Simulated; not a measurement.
## SrHg (Pm-3m): from the cell to its phonons

Aim: the vibrations of SrHg (Pm-3m), their spectra, and whether the structure is stable.

Main program and level: unnamed code; DFT PBEsol, scalar-relativistic, plane waves, PAW; PAW set soft_1.

Most raw output is cut from this account.

### Step 1. Set-up

Symmetry: Pm-3m, No. 221, cubic system. Conventional cell: a = 3.955 Å, b = 3.955 Å, c = 3.955 Å, α = 90.00°, β = 90.00°, γ = 90.00°. Nearest to Sr lie 8 Hg at 3.43 Å. Nearest to Hg lie 8 Sr at 3.43 Å. Farther neighbours are not listed.

### Step 2. Bringing the structure to rest

Harmonic phonons are second derivatives at a point where the forces vanish, and they are wanted at zero stress, so atoms and cell are relaxed first.

File input.yaml:

```yaml
crystal:
  lattice:
    - [3.955, 0.0, 0.0]
    - [0.0, 3.955, 0.0]
    - [0.0, 0.0, 3.955]
  atoms:
    - { symbol: Sr, position: [0.5, 0.5, 0.5] }
    - { symbol: Hg, position: [0.0, 0.0, 0.0] }
kpoints:
  mp_grid: { grid: [10, 10, 10] }
hamiltonian:
  xc: pbesol
  pseudopotentials: { kind: paw, paw: { folder: soft_1 }, xc_functional: pbe }
scf:
  occupations: { method: gaussian, width: 0.1 }
output:
  forces: true
  stress: true
  eigenvalues: true
  write_density: true
  write_potential: true
  elf: true
  volumetric_format: npy
relax:
  adjacent_minimum: "off"
  f_tol: 0.005
  max_steps: 80
  cell: { stress_tol: 0.05 }
```

Run with:

```
dft run input.yaml --threads 4 --pin off --max-ram 10240MiB --backend cpu --events-out ev --progress --plain --runs-dir out
```

Run time: 5.3 s. Hardware: 4 threads of Arm Neoverse V1, shared host; peak memory 0.39 GiB.

Step by step:

| step | energy less that of the first step (eV) | largest force component (eV/Å) | pressure (GPa) | volume (Å³) |
| --- | --- | --- | --- | --- |
| 1 | 0.0000 | 0.0000 | -0.80 | 61.86 |
| 2 | -0.0039 | 0.0000 | -0.20 | 60.66 |
| 3 | -0.0042 | 0.0000 | 0.01 | 60.28 |
| 4* | -0.0040 | 0.0000 | 0.01 | 60.28 |

Relaxation steps marked * repeat the geometry before them on a plane-wave basis chosen anew for their cell, so energy and pressure can jump there.

Forces are held to the 48 operations that the run works with; a distortion that breaks them can't arise in this run.

```csv
"conventional cell, symmetrised",before,after,change
a (Å),3.955,3.921,-0.9 %
b (Å),3.955,3.921,-0.9 %
c (Å),3.955,3.921,-0.9 %
volume (Å³/atom),30.93,30.14,-2.6 %
```

Final coordinates:

```xyz
2
Lattice="3.9210 0.0000 0.0000 0.0000 3.9210 0.0000 0.0000 0.0000 3.9210" Properties=species:S:1:pos:R:3 pbc="T T T"
Sr    1.9605    1.9605    1.9605
Hg    0.0000    0.0000    0.0000
```

This step gave:

- pressure: 0.008584 GPa
- volume per atom: 30.14 Å³
- gap on the k-mesh: 0 eV

Electrostatic potential energy in the ac plane at fractional y = 0.500, with atoms of Sr within 0.2 Å of it. With pseudopotentials it is smooth inside the atoms' cores, unlike the true potential.

Ten even steps from '0' (-137 eV) to '9' (14 eV), each cell a mean:
```
99999999999999
99999999999999
99999999999999
99999888899999
99998754589999
99998410158999
99997200048999
99997300158999
99998632478999
99999877889999
99999999999999
99999999999999
99999999999999
99999999999999
```
Columns run along a (3.9 Å; values clipped at the 3rd and 97th percentile), rows up along c (3.9 Å). Atoms in or near the plane, at fractional coordinates: Sr at (0.50, 0.50).

ELF in the ac plane at fractional y = 0.500, with atoms of Sr within 0.2 Å of it. It is the smooth field of the valence electrons, not physical close to the nuclei.

Ten even steps from '0' (0.05) to '9' (0.84), each cell a mean:
```
22221000001222
22210000000122
22100234310012
11003789862001
10027999996100
00059964798300
00169820499400
00059952698300
00038998997200
11014899973001
21001356520012
22100001000122
22211000001222
22221000011222
```
Columns run along a (3.9 Å), rows up along c (3.9 Å). Atoms in or near the plane, at fractional coordinates: Sr at (0.50, 0.50).

Valence density in the ac plane at fractional y = 0.500, with atoms of Sr within 0.2 Å of it. It is the smooth field of the valence electrons, not physical close to the nuclei.

Values in e/Å³, 14 rows by 14 columns, each cell a mean:
```
0.1 0.1 0.1 0.1 0.1 0.1 0.1 0.0 0.1 0.1 0.1 0.1 0.1 0.1
0.1 0.1 0.1 0.1 0.1 0.1 0.1 0.1 0.1 0.1 0.1 0.1 0.1 0.1
0.1 0.1 0.1 0.1 0.1 0.2 0.3 0.3 0.2 0.2 0.1 0.1 0.1 0.1
0.1 0.1 0.1 0.1 0.3 0.6 0.9 1.0 0.8 0.4 0.2 0.1 0.1 0.1
0.1 0.1 0.1 0.2 0.6 1.4 2.0 2.2 1.9 1.1 0.4 0.2 0.1 0.1
0.0 0.1 0.1 0.3 1.1 2.2 2.5 2.4 2.6 1.9 0.8 0.2 0.1 0.1
0.0 0.1 0.1 0.4 1.3 2.5 2.2 1.6 2.4 2.2 1.0 0.3 0.1 0.0
0.0 0.1 0.1 0.4 1.2 2.3 2.5 2.2 2.5 2.0 0.9 0.3 0.1 0.1
0.1 0.1 0.1 0.3 0.8 1.7 2.3 2.5 2.2 1.4 0.6 0.2 0.1 0.1
0.1 0.1 0.1 0.1 0.3 0.8 1.2 1.3 1.1 0.6 0.3 0.1 0.1 0.1
0.1 0.1 0.1 0.1 0.1 0.3 0.4 0.4 0.3 0.2 0.1 0.1 0.1 0.1
0.1 0.1 0.1 0.1 0.1 0.1 0.1 0.1 0.1 0.1 0.1 0.1 0.1 0.1
0.1 0.1 0.1 0.1 0.1 0.1 0.1 0.1 0.1 0.1 0.1 0.1 0.1 0.1
0.1 0.1 0.1 0.1 0.1 0.1 0.0 0.0 0.0 0.1 0.1 0.1 0.1 0.1
```
Columns run along a (3.9 Å), rows up along c (3.9 Å). Atoms in or near the plane, at fractional coordinates: Sr at (0.50, 0.50).

In this step the volume went from 30.93 to 30.14 Å³/atom.

### Step 3. Tight relaxation

Phonons need a cell at rest on their own settings, so the relaxation is repeated with tight tolerances on forces and stress, using the mesh and the filling of the phonon run that follows.

File input.yaml:

```yaml
crystal:
  lattice:
    - [3.9209565613, 0.0, 0.0]
    - [0.0, 3.9209565613, 0.0]
    - [0.0, 0.0, 3.9209565613]
  atoms:
    - { symbol: Sr, position: [0.5, 0.5, 0.5] }
    - { symbol: Hg, position: [0.0, 0.0, 0.0] }
kpoints:
  mp_grid: { grid: [12, 12, 12] }
hamiltonian:
  xc: pbesol
  pseudopotentials: { kind: paw, paw: { folder: soft_1 }, xc_functional: pbe }
scf:
  occupations: { method: methfessel_paxton, width: 0.2 }
output:
  forces: true
  stress: true
  eigenvalues: true
relax:
  adjacent_minimum: "off"
  f_tol: 0.001
  max_steps: 60
  cell: { stress_tol: 0.01 }
```

Wall time 6.5 s (4 threads); peak memory 0.41 GiB; 24 s of CPU time.

Little changed from the start: no atom moved by 0.005 Å and no cell edge by 0.1 %.

Numbers from this step:

```
pressure        : 3.11e-7 GPa
volume per atom : 30.07 Å³
```

The forces vanish by symmetry and the pressure is 0.000 GPa, within the tolerances set. The cell now holds 30.07 Å³/atom.

### Step 4. Linear response at the zone centre

The zone centre comes first: it holds the modes that light can see, as far as symmetry allows. No field response is asked, since the mesh shows no gap.

input.yaml, the sections that differ from step 3:

```yaml
crystal:
  lattice:
    - [3.9180003501, 0.0, 0.0]
    - [0.0, 3.9180003501, 0.0]
    - [0.0, 0.0, 3.9180003501]
  atoms:
    - { symbol: Sr, position: [0.5, 0.5, 0.5] }
    - { symbol: Hg, position: [0.0, 0.0, 0.0] }
output:
  eigenvalues: true
phonons:
  method: dfpt
# kpoints, hamiltonian, scf: as in step 3
# relax: removed
```

Run time: 18 s. Hardware: 4 threads; peak memory 0.8 GiB; 68 s of CPU time.

Numbers from this step:

| Item | Value |
| --- | --- |
| sum-rule residual before enforcement | 4.23e-5 eV/Å² |
| point group | m-3m |
| highest optical mode at the zone centre (no LO-TO term) | 90.53 cm⁻¹ |
| lowest optical zone-centre mode | 90.53 cm⁻¹ |

Patterns of degenerate modes are one choice out of their space. The modes at Γ (shares of kinetic energy by element, %):

| mode | frequency (cm⁻¹) | symmetry | Sr % | Hg % |
| --- | --- | --- | --- | --- |
| 1 | 0.0 | acoustic | 30 | 70 |
| 2 | 0.0 | acoustic | 30 | 70 |
| 3 | 0.0 | acoustic | 30 | 70 |
| 4 | 90.5 | T1u | 70 | 30 |
| 5 | 90.5 | T1u | 70 | 30 |
| 6 | 90.5 | T1u | 70 | 30 |

Displacements in mode 4 (90.5 cm⁻¹), the largest set to 1:
```
Sr1  0.00  0.00  1.00
Hg2  0.00  0.00 -0.44
```

Before it was imposed, the acoustic sum rule was missed by 4.2e-5 eV/Å². Small misses are needed for a sound result but don't prove that mesh and cutoff are converged. The lowest optical mode is real, 90.5 cm⁻¹.

### Step 5. Phonons on a q mesh

Stability and thermal properties need the whole zone. Linear response on a 4×4×4 q mesh gives force constants as far as a supercell of that size would.

Edit input.yaml of step 4 so:

```diff
@@ -19 +19,8 @@
   method: dfpt
+  qmesh: [4, 4, 4]
+  temperatures: { t_max: 1000, t_step: 50 }
+  qpath:
+    path:
+      - [[0.0, 0.0, 0.0], [0.0, 0.5, 0.0], [0.5, 0.5, 0.0], [0.0, 0.0, 0.0], [0.5, 0.5, 0.5], [0.0, 0.5, 0.0]]
+      - [[0.5, 0.5, 0.5], [0.5, 0.5, 0.0]]
+    npoints: 10
```

Run time: 8.8 min. Hardware: 4 threads; peak memory 2.4 GiB; 35 min of CPU time.

Numbers from this step:

* sum-rule residual before enforcement: 3.03e-5 eV/Å²
* lowest frequency on the path: 0 cm⁻¹
* highest frequency on the path or at a solved wavevector: 119.6 cm⁻¹
* mean frequency: 70.7 cm⁻¹
* Debye temperature (second moment): 143 K
* logarithmic mean frequency: 63.6 cm⁻¹
* lowest mode on the q mesh (acoustic modes at Γ apart): 30.14 cm⁻¹
* zero-point energy per atom: 13.16 meV
* heat capacity at 300 K: 24.66 J/(mol atoms K)
* vibrational entropy at 300 K: 54.69 J/(mol atoms K)
* edges of the widest gap between branches, on path and mesh: 51.7, 70.1 cm⁻¹

Frequencies (cm⁻¹) solved at each irreducible wavevector; negative means imaginary. Frequencies by wavevector, by row:

```
q in reciprocal lattice units  star  mode 1  mode 2  mode 3  mode 4  mode 5  mode 6
                        0 0 0     1       0       0       0    90.5    90.5    90.5
                     0 0 0.25     6    33.7    33.7    43.2      86      86   101.3
                     0 0 -0.5     3      50    51.1    51.1    78.9    78.9   115.1
                  0 0.25 0.25    12    30.1    42.7    50.8    81.2   101.6   101.9
                  0 0.25 -0.5    12    37.3    43.8    51.2    74.3   102.7   116.2
                  0 -0.5 -0.5     3    31.9    31.9    48.6    70.1   117.5   117.5
               0.25 0.25 0.25     8    41.5    41.5    47.5    98.5   101.3   101.3
               0.25 0.25 -0.5    12    35.6    41.9      50    98.5   101.6   116.5
               0.25 -0.5 -0.5     6      39      39    46.5      96   118.5   118.5
               -0.5 -0.5 -0.5     1    44.6    44.6    44.6   119.6   119.6   119.6
```

Interpolated from a 4×4×4 q mesh. The phonon branches at the labelled points (cm⁻¹):

```
    point  branch 1  branch 2  branch 3  branch 4  branch 5  branch 6
        Γ         0         0         0        90        90        90
  halfway        34        34        43        86        86       101
        X        50        51        51        79        79       115
  halfway        37        44        51        74       103       116
        M        32        32        49        70       118       118
  halfway        30        43        51        81       102       102
        Γ         0         0         0        90        90        90
  halfway        42        42        48        98       101       101
        R        45        45        45       120       120       120
  halfway        36        42        50        98       102       116
        X        50        51        51        79        79       115
jump to R        45        45        45       120       120       120
  halfway        39        39        46        96       118       118
        M        32        32        49        70       118       118
```

The phonon density of states has structure finer than the step of the table below, so its rows give means over 5 cm⁻¹, whole bins alone (the curve runs from 0.5 to 120 cm⁻¹). Peaks (cm⁻¹: height): 35.5: 0.179, 50.5: 0.271, 115.5: 0.158.

Tetrahedra on a 16×16×16 mesh, mean over bins of 1 cm-1. Interpolated from a 4×4×4 q mesh. Table of phonon density of states by wavenumber; means over each step:

```
wavenumber (cm⁻¹)  phonon density of states (1/cm⁻¹/cell)
                5                                  1.7e-4
               10                                 0.00116
               15                                 0.00297
               20                                 0.00613
               25                                  0.0117
               30                                  0.0275
               35                                   0.130
               40                                   0.124
               45                                   0.119
               50                                   0.177
               55                                  5.0e-6
               60                                       0
               65                                       0
               70                                 0.00350
               75                                  0.0215
               80                                  0.0464
               85                                  0.0638
               90                                  0.0712
               95                                  0.0570
              100                                  0.0561
              105                                  0.0578
              110                                  0.0731
              115                                   0.130
```

The partial phonon density of states has structure finer than the step of the table below, so its rows give means over 5 cm⁻¹, whole bins alone (the curve runs from -10 to 133 cm⁻¹). Peaks (cm⁻¹: height): Hg 49.3: 0.175; Sr 88.8: 0.0644, 103.1: 0.0630, 115.7: 0.117.

Phonopy on the run's constants, 15x15x15 mesh, Gaussian sigma 2.0 cm-1. Interpolated from a 4×4×4 q mesh. Partial phonon density of states against wavenumber; means over each step; values in 1/cm⁻¹/cell:

```
wavenumber (cm⁻¹)       Hg       Sr
               -5   1.4e-5   5.1e-6
                0   9.6e-5   4.1e-5
                5   1.3e-4   5.4e-5
               10  0.00111   4.6e-4
               15  0.00218   8.5e-4
               20  0.00499  0.00179
               25  0.00956  0.00286
               30   0.0327  0.00596
               35    0.102   0.0126
               40    0.114  0.00946
               45    0.125  0.00612
               50    0.146  0.00279
               55   0.0192   1.8e-4
               60   5.0e-5        0
               65   3.0e-7   1.8e-4
               70   6.7e-5  0.00602
               75   7.9e-4   0.0225
               80  0.00334   0.0422
               85  0.00761   0.0533
               90  0.00947   0.0600
               95  0.00625   0.0528
              100  0.00393   0.0494
              105  0.00340   0.0544
              110  0.00325   0.0755
              115  0.00378    0.105
              120  0.00119   0.0351
              125   1.4e-5   6.8e-4
              130        0        0
```

Second derivatives of the energy by pair, one row for each kind of neighbour of each atom listed. Each entry sums the pair over the periodic images of the supercell that the q mesh stands for, and in a polar crystal it holds the long-range dipole part too. Force constants by pair, by row:

```
atom  neighbour  distance (Å)  third of the trace (eV/Å²)  along the pair's line (eV/Å²)
 Sr1     itself             0                       3.082                              –
 Sr1         Hg         3.393                     -0.2118                        -0.6103
 Sr1         Sr         3.918                     -0.2024                        -0.6117
 Sr1         Sr         5.541                      0.0104                         0.0212
 Sr1         Hg         6.497                     -0.0073                        -0.0163
 Sr1         Sr         6.786                     -0.0183                        -0.0776
 Hg2     itself             0                       1.741                              –
 Hg2         Sr         3.393                     -0.2118                        -0.6103
 Hg2         Hg         3.918                      0.0512                         0.0883
 Hg2         Hg         5.541                     -0.0062                        -0.0125
 Hg2         Sr         6.497                     -0.0073                        -0.0163
 Hg2         Hg         6.786                      -0.011                        -0.0453
```

Harmonic thermodynamic functions per atom, from the density of states. Interpolated from a 4×4×4 q mesh. Thermodynamic functions, by row:

| T (K) | F_vib (meV/atom) | S (J/mol-atom/K) | C_V (J/mol-atom/K) |
| --- | --- | --- | --- |
| 0 | 13.16 | 0 | 0 |
| 50 | 10.32 | 14.18 | 17.61 |
| 100 | -0.98 | 28.37 | 22.61 |
| 200 | -39.75 | 44.75 | 24.31 |
| 300 | -91.62 | 54.69 | 24.66 |
| 400 | -152.2 | 61.8 | 24.78 |
| 500 | -219.2 | 67.34 | 24.84 |
| 600 | -291.4 | 71.87 | 24.87 |
| 700 | -367.9 | 75.71 | 24.89 |
| 800 | -448.2 | 79.03 | 24.9 |
| 900 | -531.6 | 81.97 | 24.91 |
| 1000 | -618 | 84.59 | 24.91 |

Harmonic mean-square displacement, third of the trace. Interpolated from a 4×4×4 q mesh. Mean square displacements, by row:

```csv
T (K),Sr1 U_eq (Å²),Hg2 U_eq (Å²)
0,0.00223,0.00199
100,0.00504,0.00733
300,0.01392,0.02147
600,0.02761,0.04284
```

Symmetry leaves 10 wavevectors to solve. The lowest mode among them, the acoustic zeros apart, lies at q = (0, 0.25, 0.25) and is real, 30.1 cm⁻¹.

### Step 6. Isotope substitution

An isotope changes the mass and not the force constants, so no new electronic calculation is needed; the shifts show which modes move this element.

The same force constants with the mass of Sr changed from 87.620 to 85.909 u (phonopy, no LO-TO term). Both lists are sorted by frequency; levels can cross, so a row need not hold one and the same mode. Modes under 3 cm⁻¹ are left out. Isotope shifts, by row:

```
          q  rank  natural mass (cm⁻¹)  changed mass (cm⁻¹)
      0 0 0     4                90.53                91.15
      0 0 0     5                90.53                91.15
      0 0 0     6                90.53                91.15
   0 0 0.25     1                33.68                33.76
   0 0 0.25     2                33.68                33.76
   0 0 0.25     3                43.24                43.27
   0 0 0.25     4                86.04                 86.7
   0 0 0.25     5                86.04                 86.7
   0 0 0.25     6                101.3                102.2
   0 0 -0.5     1                50.02                50.02
   0 0 -0.5     2                 51.1                 51.1
   0 0 -0.5     3                 51.1                 51.1
   0 0 -0.5     4                78.91                79.69
   0 0 -0.5     5                78.91                79.69
   0 0 -0.5     6                115.1                116.2
0 0.25 0.25     1                30.14                30.18
0 0.25 0.25     2                42.69                42.76
0 0.25 0.25     3                50.82                50.82
0 0.25 0.25     4                81.23                 81.9
0 0.25 0.25     5                101.6                102.5
0 0.25 0.25     6                101.9                102.9
```

A mode of this element alone would shift by +0.99 %. The highest zone-centre frequency without the field goes from 90.5 to 91.2 cm⁻¹ (+0.7 %). The product of the frequency ratios over all optical modes at Γ is 1.021; the product rule, (m/m′)^(3k/2) (M′/M)^(3/2) with k = 1 such atoms and M the mass of the cell, gives 1.021.

### Step 7. Summary of results

```json
{
 "space group after relaxation (within 0.01 Å)": "Pm-3m",
 "volume per atom": "30.1 Å³",
 "electronic character": "no gap on this mesh",
 "highest optical mode at the zone centre (no LO-TO term)": "90.5 cm⁻¹",
 "lowest optical zone-centre mode": "90.5 cm⁻¹",
 "lowest mode on the q mesh (acoustic modes at Γ apart)": "30.1 cm⁻¹",
 "highest frequency on the path or at a solved wavevector": "120 cm⁻¹",
 "zero-point energy per atom": "13.2 meV",
 "heat capacity at 300 K": "24.7 J/(mol atoms K)",
 "vibrational entropy at 300 K": "54.7 J/(mol atoms K)",
 "Debye temperature (second moment)": "143 K",
 "imaginary modes on the 4×4×4 q mesh": "none"
}
```

The structure is a minimum as far as tested: no mode is imaginary at the 10 irreducible wavevectors of the 4×4×4 mesh, and the softest away from the acoustic zeros lies at 30 cm⁻¹. The optical modes at Γ form one degenerate level at 91 cm⁻¹. The highest mode in this list at Γ, 90.5 cm⁻¹, has its largest share on Sr (70 % of the kinetic energy). On the path and the mesh, the widest gap between branches runs from 52 to 70 cm⁻¹. With no gap, or one that is small against the smearing, the frequencies hang on the k mesh and the smearing, most of all near Kohn anomalies. Spin-orbit coupling is left out, which can matter for the heavy elements here. The PAW files were made for PBE and serve the other functionals too. These are harmonic frequencies at zero temperature: anharmonic shifts, linewidths and thermal expansion are left out.

[Logs are printed without paths, hosts, clocks, repeated set-up lines and the standing remarks that a program may print on its own settings, such as how far it seeks lower states.]

[Hosts, paths, dates, database ids (printed as entryN), source tags and the programs' standing remarks are cut or masked in the printed files.]
